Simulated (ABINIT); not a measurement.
# Zero-point renormalisation of the gap of BN by perturbation theory, part 2 of 3

How far do phonons shift the band edges of BN, and how fast does the sum over wavevectors converge?

ABINIT 10.8.3; DFT LDA, scalar-relativistic, plane waves, PseudoDojo norm-conserving pseudopotentials.

So far. Step 2 (Ground state): At -13.9 GPa the cell is away from the equilibrium volume of this level: left free, it would shrink. Step 3 (Linear response on the coarse mesh): The ε∞ is isotropic, 4.56.

## (6) Self-energy, k-mesh 8×8×8, fine mesh 8×8×8

A denser mesh for the sum, with the potentials interpolated from the coarse one.

File eph_q8.abi:

```
# electron-phonon self-energy
optdriver 7
eph_task 4
getddb_filepath "merged_DDB"
getdvdb_filepath "merged_DVDB"
getwfk_filepath "nscf8_14o_WFK"
getpot_filepath "gso_POT"
ddb_ngqpt 4 4 4
eph_ngqpt_fine 8 8 8
eph_stern 1
eph_intmeth 1
zcut 0.01 eV
tmesh 0.0 100.0 9
gw_qprange 0
symsigma 1
eph_frohl_ntheta 12
nfreqsp 241
freqspmax 2.4 eV
prtphdos 0
mixprec 1
boxcutmin 1.1
tolwfr 1.0d-14

# basis, mesh and filling
ecut 42.0
ngkpt 8 8 8
nshiftk 1
shiftk 0.0 0.0 0.0
istwfk *1
occopt 1
nband 14
nstep 100
diemac 9.0
prtebands 0
prtgsr 0

# cell and atoms
acell 3*1.0 Angstrom
rprim 
    -1.813001 0.0 1.813001
    0.0 1.813001 1.813001
    -1.813001 1.813001 0.0
ntypat 2
znucl 5 7
natom 2
typat 1 2
xred 
    0.0 0.0 0.0
    0.75 0.75 0.75
pp_dirpath "./pseudo"
pseudos "B.upf, N.upf"
```

Started as:

```bash
$ OMP_NUM_THREADS=1 mpirun -n 5 abinit eph_q8.abi > eph_q8.log
```

Numbers of over 12 decimals in the logs are rounded to 6 here.

The log of the run:

```text
- input  file    -> eph_q8.abi
- output file    -> eph_q8.abo
- root for input  files -> eph_q8i
- root for output files -> eph_q8o

 Symmetries : space group F-4 3 m (#216); Bravais cF (face-center cubic)
================================================================================
 Values of the parameters that define the memory need of the present run
     intxc =       0    ionmov =       0      iscf =       7    lmnmax =       4
     lnmax =       4     mgfft =      16  mpssoang =       2    mqgrid =    3001
[...]
tolwfr      1.00000000E-14
            tmesh      0.00000000E+00  1.00000000E+02  9.00000000E+00
            typat      1  2
           xangst      0.0000000000E+00  0.0000000000E+00  0.0000000000E+00
[...]
xcart      0.0000000000E+00  0.0000000000E+00  0.0000000000E+00
                      -5.1391130340E+00  5.1391130340E+00  5.1391130340E+00
             xred      0.0000000000E+00  0.0000000000E+00  0.0000000000E+00
                       7.5000000000E-01  7.5000000000E-01  7.5000000000E-01
             zcut      3.67493222E-04 Hartree
            znucl        5.00000    7.00000

================================================================================
```

Elapsed: 6.8 s, on 5 MPI ranks of Intel Xeon at 2.80GHz (Skylake/Cascade Lake), shared host; peak memory 0.09 GiB; 33 s of CPU time.

Bands 1 to 4 are filled; E_QP and Z are left blank where the level sits near a pole and the linearised equation fails. Self energy, by row:

```
T (K)   k1   k2  k3  band  E_KS (eV)  E_QP (eV)  E_QP - E_KS (eV)  Re Sigma(E_KS) (eV)  Im Sigma(E_KS) (eV)      Z  Fan-Migdal (eV)  Debye-Waller (eV)
    0    0    0   0     2      7.888      8.067             0.179                0.211               -0.001  0.847           -2.194              2.406
    0    0    0   0     3      7.888      8.067             0.179                0.211               -0.001  0.847           -2.194              2.406
    0    0    0   0     4      7.888      8.067             0.179                0.211               -0.001  0.847           -2.194              2.406
    0    0    0   0     5      16.59          -                 -               -0.147               -0.014      -           -1.679              1.532
    0    0    0   0     6      16.59          -                 -               -0.147               -0.014      -           -1.679              1.532
    0    0    0   0     7      16.59          -                 -               -0.147               -0.014      -           -1.679              1.532
  300    0    0   0     2      7.888      8.069             0.181                0.215               -0.001  0.842           -2.543              2.758
  300    0    0   0     3      7.888      8.069             0.181                0.215               -0.001  0.842           -2.543              2.758
  300    0    0   0     4      7.888      8.069             0.181                0.215               -0.001  0.842           -2.543              2.758
  300    0    0   0     5      16.59          -                 -               -0.156               -0.015      -           -1.885              1.729
  300    0    0   0     6      16.59          -                 -               -0.156               -0.015      -           -1.885              1.729
  300    0    0   0     7      16.59          -                 -               -0.156               -0.015      -           -1.885              1.729
  600    0    0   0     2      7.888      8.085             0.197                0.244               -0.002  0.806           -3.653              3.897
  600    0    0   0     3      7.888      8.085             0.197                0.244               -0.002  0.806           -3.653              3.897
  600    0    0   0     4      7.888      8.085             0.197                0.244               -0.002  0.806           -3.653              3.897
  600    0    0   0     5      16.59          -                 -               -0.205               -0.019      -           -2.596              2.391
  600    0    0   0     6      16.59          -                 -               -0.205               -0.019      -           -2.596              2.391
  600    0    0   0     7      16.59          -                 -               -0.205               -0.019      -           -2.596              2.391
    0  0.5  0.5   0     3      3.001          -                 -                0.008               -0.208      -           -1.637              1.645
    0  0.5  0.5   0     4      3.001          -                 -                0.008               -0.208      -           -1.637              1.645
    0  0.5  0.5   0     5      12.29      12.09            -0.208               -0.235               -0.001  0.885           -0.582              0.346
  300  0.5  0.5   0     3      3.001          -                 -                0.008               -0.213      -           -1.872              1.881
  300  0.5  0.5   0     4      3.001          -                 -                0.008               -0.213      -           -1.872              1.881
  300  0.5  0.5   0     5      12.29      12.08            -0.212               -0.241               -0.001  0.882           -0.632              0.391
  600  0.5  0.5   0     3      3.001          -                 -               -0.002               -0.239      -           -2.649              2.647
  600  0.5  0.5   0     4      3.001          -                 -               -0.002               -0.239      -           -2.649              2.647
  600  0.5  0.5   0     5      12.29      12.06            -0.238               -0.275               -0.002  0.863           -0.816              0.541
```

Non-adiabatic Allen-Heine-Cardona theory, fixed cell. The shift of the fundamental gap, on the mass shell by temperature:

| temperature (K) | shift of the fundamental gap, on the mass shell (meV) |
| --- | --- |
| 0 | -446 |
| 100 | -446 |
| 200 | -449 |
| 300 | -456 |
| 400 | -471 |
| 500 | -492 |
| 600 | -519 |
| 700 | -551 |
| 800 | -585 |

On the mass shell the zero-point shift moves by +171 meV from the mesh before.

## (7) The electron–phonon self-energy, k-mesh 16×16×16, fine mesh 16×16×16

A denser mesh for the sum, with the potentials interpolated from the coarse one.

eph_q16.abi, as its differences from eph_q8.abi of step 6:

```diff
@@ -5,6 +5,6 @@
 getdvdb_filepath "merged_DVDB"
-getwfk_filepath "nscf8_14o_WFK"
+getwfk_filepath "nscf16_14o_WFK"
 getpot_filepath "gso_POT"
 ddb_ngqpt 4 4 4
-eph_ngqpt_fine 8 8 8
+eph_ngqpt_fine 16 16 16
 eph_stern 1
@@ -25,3 +25,3 @@
 ecut 42.0
-ngkpt 8 8 8
+ngkpt 16 16 16
 nshiftk 1
```

Started as:

```bash
$ OMP_NUM_THREADS=1 mpirun -n 5 abinit eph_q16.abi > eph_q16.log
```

The log of the run:

```text
- input  file    -> eph_q16.abi
- output file    -> eph_q16.abo
- root for input  files -> eph_q16i
- root for output files -> eph_q16o

 Symmetries : space group F-4 3 m (#216); Bravais cF (face-center cubic)
================================================================================
 Values of the parameters that define the memory need of the present run
     intxc =       0    ionmov =       0      iscf =       7    lmnmax =       4
     lnmax =       4     mgfft =      16  mpssoang =       2    mqgrid =    3001
[...]
tolwfr      1.00000000E-14
            tmesh      0.00000000E+00  1.00000000E+02  9.00000000E+00
            typat      1  2
           xangst      0.0000000000E+00  0.0000000000E+00  0.0000000000E+00
[...]
xcart      0.0000000000E+00  0.0000000000E+00  0.0000000000E+00
                      -5.1391130340E+00  5.1391130340E+00  5.1391130340E+00
             xred      0.0000000000E+00  0.0000000000E+00  0.0000000000E+00
                       7.5000000000E-01  7.5000000000E-01  7.5000000000E-01
             zcut      3.67493222E-04 Hartree
            znucl        5.00000    7.00000

================================================================================
```

Wall time 20 s (5 MPI ranks); peak memory 0.12 GiB; 97 s of CPU time.

Bands 1 to 4 are filled; E_QP and Z are left blank where the level sits near a pole and the linearised equation fails. Self energy, by row:

```
T (K)   k1   k2  k3  band  E_KS (eV)  E_QP (eV)  E_QP - E_KS (eV)  Re Sigma(E_KS) (eV)  Im Sigma(E_KS) (eV)      Z  Fan-Migdal (eV)  Debye-Waller (eV)
    0    0    0   0     2      7.888       8.05             0.162                0.198               -0.002  0.818           -2.226              2.424
    0    0    0   0     3      7.888       8.05             0.162                0.198               -0.002  0.818           -2.226              2.424
    0    0    0   0     4      7.888       8.05             0.162                0.198               -0.002  0.818           -2.226              2.424
    0    0    0   0     5      16.59          -                 -               -0.193               -0.222      -           -1.735              1.542
    0    0    0   0     6      16.59          -                 -               -0.193               -0.222      -           -1.735              1.542
    0    0    0   0     7      16.59          -                 -               -0.193               -0.222      -           -1.735              1.542
  300    0    0   0     2      7.888      8.051             0.162                0.202               -0.002  0.802           -2.638              2.841
  300    0    0   0     3      7.888      8.051             0.162                0.202               -0.002  0.802           -2.638              2.841
  300    0    0   0     4      7.888      8.051             0.162                0.202               -0.002  0.802           -2.638              2.841
  300    0    0   0     5      16.59          -                 -               -0.211               -0.235      -           -1.985              1.774
  300    0    0   0     6      16.59          -                 -               -0.211               -0.235      -           -1.985              1.774
  300    0    0   0     7      16.59          -                 -               -0.211               -0.235      -           -1.985              1.774
  600    0    0   0     2      7.888      8.044             0.156                0.227               -0.005  0.688           -3.834              4.061
  600    0    0   0     3      7.888      8.044             0.156                0.227               -0.005  0.688           -3.834              4.061
  600    0    0   0     4      7.888      8.044             0.156                0.227               -0.005  0.688           -3.834              4.061
  600    0    0   0     5      16.59          -                 -               -0.291               -0.312      -           -2.772               2.48
  600    0    0   0     6      16.59          -                 -               -0.291               -0.312      -           -2.772               2.48
  600    0    0   0     7      16.59          -                 -               -0.291               -0.312      -           -2.772               2.48
    0  0.5  0.5   0     3      3.001          -                 -                0.074               -0.215      -           -1.584              1.658
    0  0.5  0.5   0     4      3.001          -                 -                0.074               -0.215      -           -1.584              1.658
    0  0.5  0.5   0     5      12.29      12.11            -0.188               -0.209               -0.001  0.902           -0.557              0.349
  300  0.5  0.5   0     3      3.001          -                 -                0.076               -0.224      -            -1.86              1.936
  300  0.5  0.5   0     4      3.001          -                 -                0.076               -0.224      -            -1.86              1.936
  300  0.5  0.5   0     5      12.29       12.1            -0.193               -0.215               -0.001  0.896           -0.616              0.401
  600  0.5  0.5   0     3      3.001          -                 -                0.074               -0.263      -           -2.682              2.756
  600  0.5  0.5   0     4      3.001          -                 -                0.074               -0.263      -           -2.682              2.756
  600  0.5  0.5   0     5      12.29      12.08            -0.216               -0.255               -0.002  0.846           -0.816              0.561
```

Non-adiabatic Allen-Heine-Cardona theory, fixed cell. Shift of the fundamental gap, on the mass shell against temperature:

```csv
temperature (K),"shift of the fundamental gap, on the mass shell (meV)"
0,-407
100,-407
200,-410
300,-417
400,-432
500,-454
600,-482
700,-513
800,-548
```

On the mass shell the zero-point shift moves by +39 meV from the mesh before.

## (8) Bands for the sum, k-mesh 24×24×24

Against step 4, at the same geometry, the k-mesh changes.

File nscf24_14.abi:

```
# bands on the mesh of the sum
iscf -2
getden_filepath "gso_DEN"
tolwfr 1.0d-16
nbdbuf 4
prtwf 1

# basis, mesh and filling
ecut 42.0
ngkpt 24 24 24
nshiftk 1
shiftk 0.0 0.0 0.0
istwfk *1
occopt 1
nband 18
nstep 100
diemac 9.0
prtebands 0
prtgsr 0

# cell and atoms
acell 3*1.0 Angstrom
rprim 
    -1.813001 0.0 1.813001
    0.0 1.813001 1.813001
    -1.813001 1.813001 0.0
ntypat 2
znucl 5 7
natom 2
typat 1 2
xred 
    0.0 0.0 0.0
    0.75 0.75 0.75
pp_dirpath "./pseudo"
pseudos "B.upf, N.upf"
```

The mesh is denser.

Started as:

```bash
$ OMP_NUM_THREADS=1 mpirun -n 5 abinit nscf24_14.abi > nscf24_14.log
```

The log of the run:

```text
- input  file    -> nscf24_14.abi
- output file    -> nscf24_14.abo
- root for input  files -> nscf24_14i
- root for output files -> nscf24_14o

 Symmetries : space group F-4 3 m (#216); Bravais cF (face-center cubic)
================================================================================
 Values of the parameters that define the memory need of the present run
     intxc =       0    ionmov =       0      iscf =      -2    lmnmax =       4
     lnmax =       4     mgfft =      30  mpssoang =       2    mqgrid =    3001
[...]
[...]
                       outvars : Printing only first  50 k-points.
           xangst      0.0000000000E+00  0.0000000000E+00  0.0000000000E+00
[...]
xcart      0.0000000000E+00  0.0000000000E+00  0.0000000000E+00
                      -5.1391130340E+00  5.1391130340E+00  5.1391130340E+00
             xred      0.0000000000E+00  0.0000000000E+00  0.0000000000E+00
                       7.5000000000E-01  7.5000000000E-01  7.5000000000E-01
            znucl        5.00000    7.00000

================================================================================
```

Elapsed: 45 s, on 5 MPI ranks; peak memory 0.09 GiB.

## (9) The electron–phonon self-energy, k-mesh 24×24×24, fine mesh 24×24×24

A denser mesh for the sum, with the potentials interpolated from the coarse one.

eph_q24.abi, as its differences from eph_q16.abi of step 7:

```diff
@@ -5,6 +5,6 @@
 getdvdb_filepath "merged_DVDB"
-getwfk_filepath "nscf16_14o_WFK"
+getwfk_filepath "nscf24_14o_WFK"
 getpot_filepath "gso_POT"
 ddb_ngqpt 4 4 4
-eph_ngqpt_fine 16 16 16
+eph_ngqpt_fine 24 24 24
 eph_stern 1
@@ -25,3 +25,3 @@
 ecut 42.0
-ngkpt 16 16 16
+ngkpt 24 24 24
 nshiftk 1
```

Started as:

```bash
$ OMP_NUM_THREADS=1 mpirun -n 5 abinit eph_q24.abi > eph_q24.log
```

The log of the run:

```text
- input  file    -> eph_q24.abi
- output file    -> eph_q24.abo
- root for input  files -> eph_q24i
- root for output files -> eph_q24o

 Symmetries : space group F-4 3 m (#216); Bravais cF (face-center cubic)
================================================================================
 Values of the parameters that define the memory need of the present run
     intxc =       0    ionmov =       0      iscf =       7    lmnmax =       4
     lnmax =       4     mgfft =      16  mpssoang =       2    mqgrid =    3001
[...]
tolwfr      1.00000000E-14
            tmesh      0.00000000E+00  1.00000000E+02  9.00000000E+00
            typat      1  2
           xangst      0.0000000000E+00  0.0000000000E+00  0.0000000000E+00
[...]
xcart      0.0000000000E+00  0.0000000000E+00  0.0000000000E+00
                      -5.1391130340E+00  5.1391130340E+00  5.1391130340E+00
             xred      0.0000000000E+00  0.0000000000E+00  0.0000000000E+00
                       7.5000000000E-01  7.5000000000E-01  7.5000000000E-01
             zcut      3.67493222E-04 Hartree
            znucl        5.00000    7.00000

================================================================================
```

Run time: 49 s. Hardware: 5 MPI ranks; peak memory 0.18 GiB.

Bands 1 to 4 are filled; E_QP and Z are left blank where the level sits near a pole and the linearised equation fails. Self energy, by row:

```csv
T (K),k1,k2,k3,band,E_KS (eV),E_QP (eV),E_QP - E_KS (eV),Re Sigma(E_KS) (eV),Im Sigma(E_KS) (eV),Z,Fan-Migdal (eV),Debye-Waller (eV)
0,0,0,0,2,7.888,8.043,0.155,0.197,-0.003,0.787,-2.231,2.428
0,0,0,0,3,7.888,8.043,0.155,0.197,-0.003,0.787,-2.231,2.428
0,0,0,0,4,7.888,8.043,0.155,0.197,-0.003,0.787,-2.231,2.428
0,0,0,0,5,16.59,-,-,-0.323,-0.275,-,-1.867,1.544
0,0,0,0,6,16.59,-,-,-0.323,-0.275,-,-1.867,1.544
0,0,0,0,7,16.59,-,-,-0.323,-0.275,-,-1.867,1.544
300,0,0,0,2,7.888,8.046,0.158,0.202,-0.004,0.783,-2.667,2.869
300,0,0,0,3,7.888,8.046,0.158,0.202,-0.004,0.783,-2.667,2.869
300,0,0,0,4,7.888,8.046,0.158,0.202,-0.004,0.783,-2.667,2.869
300,0,0,0,5,16.59,-,-,-0.33,-0.292,-,-2.12,1.789
300,0,0,0,6,16.59,-,-,-0.33,-0.292,-,-2.12,1.789
300,0,0,0,7,16.59,-,-,-0.33,-0.292,-,-2.12,1.789
600,0,0,0,2,7.888,8.088,0.2,0.233,-0.016,0.859,-3.883,4.116
600,0,0,0,3,7.888,8.088,0.2,0.233,-0.016,0.859,-3.883,4.116
600,0,0,0,4,7.888,8.088,0.2,0.233,-0.016,0.859,-3.883,4.116
600,0,0,0,5,16.59,-,-,-0.381,-0.366,-,-2.891,2.511
600,0,0,0,6,16.59,-,-,-0.381,-0.366,-,-2.891,2.511
600,0,0,0,7,16.59,-,-,-0.381,-0.366,-,-2.891,2.511
0,0.5,0.5,0,3,3.001,-,-,0.113,-0.216,-,-1.547,1.66
0,0.5,0.5,0,4,3.001,-,-,0.113,-0.216,-,-1.547,1.66
0,0.5,0.5,0,5,12.29,12.11,-0.18,-0.205,-0.001,0.877,-0.555,0.349
300,0.5,0.5,0,3,3.001,-,-,0.115,-0.226,-,-1.839,1.954
300,0.5,0.5,0,4,3.001,-,-,0.115,-0.226,-,-1.839,1.954
300,0.5,0.5,0,5,12.29,12.11,-0.189,-0.212,-0.002,0.894,-0.616,0.405
600,0.5,0.5,0,3,3.001,-,-,0.113,-0.269,-,-2.68,2.793
600,0.5,0.5,0,4,3.001,-,-,0.113,-0.269,-,-2.68,2.793
600,0.5,0.5,0,5,12.29,-,-,-0.244,-0.016,-,-0.812,0.568
```

Non-adiabatic Allen-Heine-Cardona theory, fixed cell. Shift of the fundamental gap, on the mass shell against temperature:

```csv
temperature (K),"shift of the fundamental gap, on the mass shell (meV)"
0,-402
100,-403
200,-405
300,-414
400,-429
500,-450
600,-477
700,-508
800,-541
```

On the mass shell the zero-point shift moves by +5 meV from the mesh before.

[end of part 2 of 3]

[Launcher and loader lines and one remark on files are left out of these logs.]

[Logs are printed without paths, hosts, clocks, repeated set-up lines and the standing remarks that a program may print on its own settings, such as how far it seeks lower states.]

[Hosts, paths, dates, database ids (printed as entryN), source tags and the programs' standing remarks are cut or masked in the printed files.]
